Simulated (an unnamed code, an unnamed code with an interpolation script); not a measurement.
# From a coarse GW mesh to bands everywhere: Bi2Te2PbS2 (R-3m), part 2 of 3

Wanted: quasiparticle gap and band widths of Bi2Te2PbS2 (R-3m) over the whole zone.

unnamed code; PBEsol, Wannier functions and G0W0, plane waves, PAW. Known limits of the many-body steps: not at the basis limit; mesh may overstate the screening; no spin-orbit coupling.

So far. Step 2 (PBEsol bands): The gap is direct, at (0.500, 0.500, 0.500).

**3. Wannier functions (Bi:6p Pb:6p S:3p Te:5p) on 8×8×8**

Localised functions give a small Hamiltonian that interpolates between mesh points at no cost.

This step: maximally localised Wannier functions, PBEsol, plane waves, PAW; PAW set soft_1.

File input.yaml:

```yaml
crystal:
  lattice:
    - [2.13505, 1.2326716922, 13.4709566667]
    - [-2.13505, 1.2326716922, 13.4709566667]
    - [0.0, -2.4653433845, 13.4709566667]
  atoms:
    - { symbol: Bi, position: [0.58139, 0.58139, 0.58139] }
    - { symbol: Bi, position: [0.41861, 0.41861, 0.41861] }
    - { symbol: Te, position: [0.87066, 0.87066, 0.87066] }
    - { symbol: Te, position: [0.12934, 0.12934, 0.12934] }
    - { symbol: Pb, position: [0.0, 0.0, 0.0] }
    - { symbol: S, position: [0.29134, 0.29134, 0.29134] }
    - { symbol: S, position: [0.70866, 0.70866, 0.70866] }
kpoints:
  mp_grid: { grid: [4, 4, 4] }
hamiltonian:
  xc: pbesol
  pseudopotentials: { kind: paw, paw: { folder: soft_1 }, xc_functional: pbe }
scf:
  occupations: { method: fixed }
  n_extra_bands: 113
output:
  wannier:
    kmesh: [8, 8, 8]
    projections:
      - { species: Bi, l: p, shell: 6 }
      - { species: Pb, l: p, shell: 6 }
      - { species: S, l: p, shell: 3 }
      - { species: Te, l: p, shell: 5 }
    minimise: true
    write_hr: true
    seedname: w
    conv_tol: 1.0e-06
    max_iter: 20000
    stability_check: false
    disentanglement:
      window: [2.99, 14.52]
      frozen_window: [2.99, 11.52]
      conv_tol: 1.0e-08
```

Started as:

```console
dft run input.yaml --threads 2 --pin off --max-ram 92160MiB --backend cuda --events-out ev --progress --plain --runs-dir out --devices 1 --max-vram 13GiB
```

Numbers of over 12 decimals in the logs are rounded to 6 here.

The program printed:

```text
[...]
GPUs: using 1 of 1 available (devices: 1).
[...]
GPU FFT provider: cuFFT
GPU libraries: cuBLAS 13.8.2, cuFFT 12.4.0, cuSOLVER 12.3.4
Crystal: 7 atoms, lattice volume = 212.718 Å³
Basis set: ecut = 420 eV, 4143 PW (Γ), FFT grids on a1−a3, a2−a3, a3
Bands: 157, of which v1, the nominal top of the filled ones, is band 44 counted from 1 (43 counted from 0)
Symmetry: 12 space group operations
[...]
k-points: 13 of 64
[...]
GPU buffer pool allocated for 86400 grid points (all kernels)
[...]
SCF iter   1: F=—  HF=-51823.408771 eV  |F-HF|=—  |Δ(HF+E_count)|=         —  Δρ=2.48e-2  dr2=1.66e1  ethr=3.10e-3  ⟨swp⟩=5.0  Hψ=7020  notcnv=0  defer=1428
[...]
SCF iter  11: F=-51821.603013 eV  HF=-51821.603013 eV  |F-HF|=6.15e-8  |Δ(HF+E_count)|=   8.06e-8  Δρ=3.31e-6  dr2=8.11e-8  ethr=1.14e-10  ⟨swp⟩=16.8  Hψ=22604  notcnv=0
SCF 1 converged in 11 iterations: F = -51821.603013 eV  dr2 = 8.11e-8
[...]
NSCF: frozen V_eff on 13 k-points
the band table was solved once the SCF had ended and its energy, with any forces and stress, was formed, with the checks that follow a solve (8044 applications of the Hamiltonian). They found nothing against the state; the energy, forces and stress were not computed again (output.eigenvalues in the input reference)
[...]
the Wannier pass solved 68 of the 512 points of its mesh, and has the states at the others by symmetry: states obtained by the crystal's operations at points that were solved too leave a residual of 5.85e-13 eV (read by the count's bands and the next), within 8.33e-6 eV
SCF converged after 11 iterations
Free energy (F): -51821.603013 eV
[...]
Internal energy: -51821.603013 eV  (E = F + TS)
E sigma→0 (E₀):  -51821.603013 eV
Fermi energy:    8.254125 eV
[...]
--- Band table (eV; the first three rows and the last of 13) ---
  k-point 0: bands = [... 40 lower, 7.3716, 7.3961, 7.3961, 7.7951, 9.0284, 9.5022, 9.8249, 9.8249, ... 109 higher]
  k-point 1: bands = [... 40 lower, 6.9142, 7.1145, 7.3962, 7.7016, 9.5207, 9.8625, 10.2429, 10.7562, ... 109 higher]
  k-point 2: bands = [... 40 lower, 6.7182, 6.7981, 6.8288, 7.4387, 9.5386, 10.0627, 10.2710, 10.5696, ... 109 higher]
  k-point 12: bands = [... 40 lower, 7.2235, 7.4579, 7.4579, 8.2541, 8.5179, 9.6097, 9.6097, 9.7561, ... 109 higher]
Wannier search: line search 1 of at most 20000: gauge-dependent spread (as the search counts it) 2.0273835 Å², largest recent change 7.4e-2 Å² against conv_tol 1.0e-6 Å², 0 stops escaped
[...]
WARN: <dir> 1410 periodic images of 1324 elements of H(R) lie 4.88e-4 to 1.95e-3 Å beyond their element's nearest image, near the 9.77e-4 Å window within which an element is shared among its images; whether they share it moves the interpolated H(k) by 3.3e-3 eV (Frobenius norm, root mean square over the Brillouin zone); at the model's own mesh points H(k) does not change
```

The job ended after 2.2 min (1 × NVIDIA H100 80GB HBM3 (shared by 6 runs) with 2 threads of AMD EPYC 7R13 (Zen 3), shared host; peak memory 2.6 GiB; 2.7 min of CPU time).

w.win, one line in 2:

```text
! dft wannier90 interface
! states of the run's bands (counted from 1): 1-57
num_wann  = 21
conv_tol = 1e-6
dis_win_min = 2.99
dis_froz_min = 2.99
dis_num_iter = 10000
guiding_centres = true

Ang
       -2.135050000000021       1.2326716922166556       13.470956666701525
end unit_cell_cart
begin atoms_frac
Bi                   0.41861                  0.41861                  0.41861
Te                   0.12934                  0.12934                  0.12934
S                    0.29134                  0.29134                  0.29134
end atoms_frac
mp_grid = 8 8 8
```

Numbers from this step:

- gauge-invariant spread: 62.87 Å²
- diagonal spread: 0.1086 Å²
- off-diagonal spread: 1.510 Å²
- total spread: 64.49 Å²
- least projectability: 0.4841
- localisation steps: 6068
- disentanglement steps: 145
- r.m.s. interpolation error: 0.002614 eV
- r.m.s. error near the gap: 0.003167 eV

Near the gap the model misses directly solved bands by 3.2 meV r.m.s. and by 25 meV at most in the window tested. This tests the starting bands, not the corrections carried with them.

Wannier functions, by row:

```
function  x (Å)   y (Å)  z (Å)  spread (Å²)  nearest atom  distance (Å)
       1      0  -0.001  23.49        3.694           Bi1         0.005
       2      0  -0.024  23.43        3.641           Bi1         0.068
       3      0   0.025  23.43        3.641           Bi1         0.068
       4      0   0.001  16.92        3.694           Bi2         0.005
       5      0   0.024  16.98        3.641           Bi2         0.068
       6      0  -0.025  16.98        3.641           Bi2         0.068
       7      0       0      0        4.102           Pb5             0
       8      0       0      0        4.116           Pb5             0
       9      0       0      0        4.117           Pb5             0
      10      0   0.002  11.79        2.141            S6         0.016
      11      0   0.006  11.78        2.147            S6         0.006
      12      0  -0.008  11.78        2.147            S6         0.008
      13      0  -0.002  28.62        2.141            S7         0.016
      14      0  -0.006  28.64        2.147            S7         0.006
      15      0   0.008  28.64        2.147            S7         0.008
      16      0  -0.087  35.13        3.009           Te3         0.101
      17      0  -0.066  35.15        2.798           Te3         0.074
      18      0   0.154  35.15         2.86           Te3         0.159
      19      0   0.087  5.279        3.009           Te4         0.101
      20      0   0.066   5.26        2.798           Te4         0.074
      21      0  -0.154  5.267         2.86           Te4         0.159
```

Frozen up to 3.26 eV; above it the model need not follow the bands. Electronic bands along the path, in eV, zero at the valence-band top:

```
     point  band 41  band 42  band 43  band 44  band 45  band 46  band 47  band 48
         Γ    -0.88    -0.86    -0.86    -0.46     0.77     1.25     1.57     1.57
   halfway    -1.01    -0.82    -0.82    -0.26     0.54     1.40     1.43     1.43
         T    -1.03    -0.80    -0.80     0.00     0.26     1.36     1.36     1.50
   halfway    -1.40    -1.21    -0.99    -0.58     1.48     2.01     2.07     2.51
        H2    -1.96    -1.30    -0.99    -0.72     1.72     1.80     2.51     3.06
jump to H0    -1.96    -1.30    -0.99    -0.71     1.71     1.80     2.51     3.06
   halfway    -1.90    -1.29    -0.91    -0.54     1.19     1.77     2.08     3.02
         L    -1.54    -1.46    -1.43    -0.82     1.28     1.81     2.02     2.32
   halfway    -1.34    -1.14    -0.86    -0.55     1.27     1.61     1.99     2.50
         Γ    -0.88    -0.86    -0.86    -0.46     0.77     1.25     1.57     1.57
   halfway    -1.07    -1.04    -0.84    -0.57     1.41     1.73     2.02     2.23
        S0    -1.80    -1.45    -0.92    -0.75     1.75     1.77     2.71     2.80
jump to S2    -1.81    -1.45    -0.92    -0.75     1.74     1.78     2.71     2.79
   halfway    -1.88    -1.47    -1.10    -0.86     1.84     2.15     2.27     2.47
         F    -1.91    -1.66    -1.14    -0.56     0.84     1.84     2.34     2.64
   halfway    -1.23    -1.14    -0.98    -0.63     1.32     1.68     2.21     2.31
         Γ    -0.88    -0.86    -0.86    -0.46     0.77     1.25     1.57     1.57
```

The same for Kohn-Sham, solved directly:

```
point  band 41  band 42  band 43  band 44  band 45  band 46  band 47  band 48
    Γ    -0.88    -0.86    -0.86    -0.46     0.77     1.25     1.57     1.57
    T    -1.03    -0.80    -0.80     0.00     0.26     1.36     1.36     1.50
   H2    -1.96    -1.30    -0.99    -0.71     1.71     1.80     2.50     3.05
   H0    -1.96    -1.30    -0.99    -0.71     1.71     1.80     2.50     3.05
    L    -1.54    -1.46    -1.43    -0.82     1.28     1.81     2.02     2.32
    Γ    -0.88    -0.86    -0.86    -0.46     0.77     1.25     1.57     1.57
   S0    -1.80    -1.45    -0.92    -0.75     1.74     1.77     2.70     2.78
   S2    -1.80    -1.45    -0.92    -0.75     1.74     1.77     2.70     2.78
    F    -1.91    -1.66    -1.14    -0.56     0.84     1.84     2.34     2.64
    Γ    -0.88    -0.86    -0.86    -0.46     0.77     1.25     1.57     1.57
```

**4. G0W0 at every point of the mesh: 4×4×4 mesh, 715 empty bands, screening to 130 eV, PAW set soft_1 files**

G0W0 replaces the xc potential by the self-energy, built once from these orbitals. Only a window of levels is corrected, while the sums run over the empty bands that the input names.

This step: G0W0 on PBEsol, plane waves, PAW; PAW set soft_1.

input.yaml, the sections that differ from step 3:

```yaml
scf:
  occupations: { method: fixed }
gw:
  n_empty_bands: 715
  ecut_chi: 130.0
  qp_bands: [v12, c7]
  screening: { model: contour_deformation }
# crystal, kpoints, hamiltonian: as in step 3
# output: removed
```

The program printed:

```text
GPUs: using 1 of 1 available (devices: 1).
[...]
GPU FFT provider: cuFFT
GPU libraries: cuBLAS 13.8.2, cuFFT 12.4.0, cuSOLVER 12.3.4
Crystal: 7 atoms, lattice volume = 212.718 Å³
Basis set: ecut = 420 eV, 4143 PW (Γ)
Bands: 53, of which v1, the nominal top of the filled ones, is band 44 counted from 1 (43 counted from 0)
Symmetry: 12 space group operations
[...]
k-points: 13 of 64
[...]
GPU buffer pool allocated for 884736 grid points (all kernels)
[...]
SCF iter   1: F=—  HF=-51823.410315 eV  |F-HF|=—  |Δ(HF+E_count)|=         —  Δρ=2.48e-2  dr2=1.65e1  ethr=3.10e-3  ⟨swp⟩=5.0  Hψ=2368  notcnv=0  defer=52
[...]
SCF iter   9: F=-51821.602997 eV  HF=-51821.602997 eV  |F-HF|=1.95e-8  |Δ(HF+E_count)|=   6.42e-7  Δρ=4.08e-6  dr2=5.48e-8  ethr=1.14e-10  ⟨swp⟩=11.5  Hψ=3619  notcnv=0
SCF 1 converged in 9 iterations: F = -51821.602997 eV  dr2 = 5.48e-8
[...]
WARN: eigensolver did not converge (k=6): 2 band(s) unlocked after 6 eigensolves, warm-restarted (20 sweeps on the last) at ethr=2.28e-11 eV (storage-precision floor; scheduled 1.00e-12 eV) (lowest unlocked band 762, counted from 0; max residual 9.77e-4 eV among the unlocked bands, 9.77e-4 eV over every band; other slots of this pass that fall short are told together in one closing line; warning suppressed until the next SCF loop or pass starts)
G₀W₀ screening: q 1/13
[... further progress lines ...]
[...]
SCF converged after 9 iterations
Free energy (F): -51821.602997 eV
[...]
Internal energy: -51821.602997 eV  (E = F + TS)
E sigma→0 (E₀):  -51821.602997 eV
Fermi energy:    8.254089 eV
[...]
--- Band table (eV; the first three rows and the last of 13) ---
  k-point 0: bands = [... 40 lower, 7.3717, 7.3960, 7.3960, 7.7951, 9.0284, 9.5022, 9.8249, 9.8249, ... 5 higher]
  k-point 1: bands = [... 40 lower, 6.9142, 7.1145, 7.3962, 7.7016, 9.5207, 9.8625, 10.2429, 10.7562, ... 5 higher]
  k-point 2: bands = [... 40 lower, 6.7182, 6.7981, 6.8288, 7.4387, 9.5385, 10.0627, 10.2710, 10.5696, ... 5 higher]
  k-point 12: bands = [... 40 lower, 7.2235, 7.4578, 7.4578, 8.2541, 8.5179, 9.6097, 9.6097, 9.7560, ... 5 higher]
--- G₀W₀: contour deformation, 8 samples at zero and on the imaginary axis and 2 off it, 64 q-points, 715 empty bands' worth ---
  eigenvalues of the whole cell's RPA ε∞ on this k-mesh (on a slab, of 1 + 4πα/V) = 21.4371, 21.4371, 46.9062; static W/v taken at q = 0 is 0.129275
  band pass: the eigensolver left bands unlocked in 1 slot; of largest residual, k=6: 1 band unlocked, the lowest band 763 (counted from 1), max residual 9.77e-4 eV over all its bands; `*` marks the rows of those k-points, and any row can be off: every row's sums read bands of every k-point
  bands read: the sum over 759 bands ends inside a degenerate multiplet in 1 slot, whose members it reads at an even weight; the widest, k=0: bands 759 to 760 (counted from 1) at 1/2 each
  `?` marks the rows in doubt; gw_qp.tsv's column doubts and the gw_qp event give each row's grounds
    ik  band        ε_KS         Σx   Σc(E_QP)       V_xc       Z   E_QP_lin       E_QP  E_QP is
     0    33      5.9668   -15.2271     1.7076   -13.1183  0.7425     5.6199     5.5655  root ?
     0    34      6.1280   -17.1634     2.4289   -14.3284  0.7062     5.7616     5.7219  root ?
     0    35      6.1280   -17.1634     2.4289   -14.3284  0.7062     5.7616     5.7219  root ?
     0    36      6.2608   -17.1950     2.2865   -14.4989  0.7111     5.8851     5.8512  root ?
     0    37      6.2608   -17.1950     2.2865   -14.4989  0.7111     5.8851     5.8512  root ?
     0    38      6.3899   -17.1764     2.0813   -14.7034  0.7083     6.0559     5.9982  root ?
     0    39      7.2751   -15.8146     1.2816   -14.1154  0.7381     6.8806     6.8576  root ?
     0    40      7.2751   -15.8146     1.2816   -14.1154  0.7381     6.8806     6.8576  root ?
     0    41      7.3717   -16.3988     0.8426   -15.3103  0.8007     7.0973     7.1257  root ?
     0    42      7.3960   -15.5572     1.0728   -14.0711  0.7495     7.0125     6.9828  root ?
     0    43      7.3960   -15.5572     1.0728   -14.0711  0.7495     7.0125     6.9828  root ?
     0    44      7.7951   -13.9012     0.0460   -13.5603  0.7536     7.5569     7.5002  root ?
     0    45      9.0284   -10.2583    -2.9659   -13.2235  0.7549     9.0277     9.0277  root
     0    46      9.5022   -10.0953    -3.3891   -13.5759  0.8225     9.5959     9.5938  root
     0    47      9.8249    -9.6530    -3.4507   -13.2049  0.7602     9.9267     9.9261  root
     0    48      9.8249    -9.6530    -3.4507   -13.2049  0.7602     9.9267     9.9261  root
     0    49      9.9779    -9.9097    -3.4821   -13.4881  0.7545    10.0744    10.0742  root
     0    50      9.9779    -9.9097    -3.4821   -13.4881  0.7545    10.0744    10.0742  root
     0    51     11.3721    -8.3471    -4.2105   -12.6878  0.7574    11.5026    11.5023  root
     1    33      4.2497   -15.7717     2.9033   -12.4867  0.6747     3.9387     3.8679  root ?
     1    34      4.7943   -15.5293     2.3990   -12.7338  0.7006     4.4564     4.3979  root ?
[...]
1    45      9.5207   -10.1603    -3.2224   -13.4478  0.7617     9.5855     9.5858  root
     1    46      9.8625    -9.7381    -3.3984   -13.2099  0.7594     9.9361     9.9360  root
     1    47     10.2429    -9.9857    -3.5042   -13.6108  0.7630    10.3641    10.3638  root
     1    48     10.7562    -9.7992    -3.8707   -13.7937  0.7504    10.8801    10.8800  root
     1    49     10.8454   -10.1358    -3.8633   -14.1139  0.7324    10.9607    10.9601  root
     1    50     11.4645    -9.5659    -4.2005   -13.8871  0.7335    11.5861    11.5853  root
     1    51     11.6964    -9.1314    -4.2582   -13.5175  0.7495    11.8200    11.8243  root
[...]
6    33      3.2953   -15.7947     3.3969   -12.0320  0.7007     3.0089     2.9294  root * ?
     6    34      3.7724   -15.4661     2.9676   -12.1303  0.6845     3.4791     3.4042  root * ?
     6    35      4.7624   -15.9385     2.7432   -12.8080  0.6767     4.4351     4.3752  root * ?
     6    36      4.8641   -16.3413     2.7916   -13.1543  0.6837     4.5222     4.4687  root * ?
     6    37      5.3508   -16.2506     2.3902   -13.4550  0.7035     4.9889     4.9453  root * ?
     6    38      5.5754   -16.0387     2.0564   -13.5768  0.7670     5.1992     5.1699  root * ?
     6    39      5.8414   -15.1181     1.8058   -12.8968  0.6988     5.4952     5.4259  root * ?
     6    40      6.0700   -15.2774     1.5723   -13.3063  0.7272     5.7297     5.6711  root * ?
     6    41      6.3470   -15.5805     1.7746   -13.3940  0.7125     5.9591     5.9351  root * ?
     6    42      6.5911   -15.8095     1.5613   -13.8306  0.7055     6.2486     6.1736  root * ?
     6    43      7.1131   -16.3496     1.4940   -14.4322  0.7390     6.7061     6.6897  root * ?
     6    44      7.6969   -15.6834     0.5329   -14.7589  0.7608     7.3804     7.3053  root * ?
     6    45      9.0967    -9.2012    -3.0995   -12.3681  0.7900     9.1640     9.1641  root *
     6    46     10.0920    -9.3749    -3.4534   -12.9460  0.7749    10.2096    10.2097  root *
     6    47     10.5904    -8.9255    -3.8375   -12.8221  0.7409    10.6499    10.6495  root *
     6    48     10.8915    -9.5628    -3.7788   -13.4782  0.8364    11.0386    11.0281  root *
     6    49     11.0104   -10.1285    -3.7276   -13.9380  0.7380    11.0929    11.0922  root *
     6    50     11.3908   -10.4111    -4.0940   -14.6235  0.7148    11.5097    11.5091  root *
     6    51     11.9976    -8.3882    -4.3288   -12.8181  0.7311    12.0994    12.0987  root *
[...]
12    40      7.2235   -15.6545     1.2531   -13.9865  0.7397     6.8345     6.8086  root ?
    12    41      7.2235   -15.6545     1.2531   -13.9865  0.7397     6.8345     6.8086  root ?
    12    42      7.4578   -15.7572     1.1075   -14.2323  0.7503     7.0645     7.0404  root ?
    12    43      7.4578   -15.7572     1.1075   -14.2323  0.7503     7.0645     7.0404  root ?
    12    44      8.2541   -15.0275    -0.1314   -14.9112  0.7702     7.9827     8.0063  root ?
[...]
12    47      9.6097    -9.5617    -3.3382   -13.0023  0.7740     9.7121     9.7121  root
    12    48      9.7560    -9.7768    -3.5611   -13.4127  0.7567     9.8309     9.8307  root
    12    49     10.2393   -10.0341    -3.6416   -13.7771  0.7474    10.3412    10.3407  root
    12    50     10.2393   -10.0341    -3.6416   -13.7771  0.7474    10.3412    10.3407  root
    12    51     11.3820    -8.6642    -4.2224   -13.0301  0.7561    11.5262    11.5255  root
```

Wall time 8.2 min (1 × NVIDIA H100 80GB HBM3 (shared by 6 runs) with 2 threads); peak memory 2.5 GiB.

Numbers from this step:

| Property | Result |
| --- | --- |
| bands summed | 759 |
| RPA ε∞ on this mesh (eigenvalues) | 21.44, 21.44, 46.91 |
| plane waves in the screening matrix | 685 |
| q-points in the mesh | 64 |
| G0W0 gap on the mesh | 0.5655 eV |
| k of the valence top | -0.5, -0.5, -0.5 |
| k of the conduction bottom | -0.5, -0.5, -0.5 |
| starting gap on the mesh | 0.2638 eV |
| Z at the valence top | 0.7702 |
| Z at the conduction bottom | 0.7928 |
| least direct G0W0 gap on the computed points | 0.5655 eV |

The gap on the mesh goes from 0.26 eV to 0.57 eV, a correction of +0.30 eV. The program marks an edge row as in doubt. Between the two edge states, bare exchange in place of the xc potential would open the gap by 2.87 eV, and correlation takes back 2.56 eV.

[end of part 2 of 3]

[Paths, hosts, dates, memory and timing lines, banners, echoed tables and standing remarks are left out of the program output.]

[Logs are printed without paths, hosts, clocks, repeated set-up lines and the standing remarks that a program may print on its own settings, such as how far it seeks lower states.]

[Runs of the session that timed out or met a known fault of the program may be left out.]

[Hosts, paths, dates, database ids (printed as entryN), source tags and the programs' standing remarks are cut or masked in the printed files.]
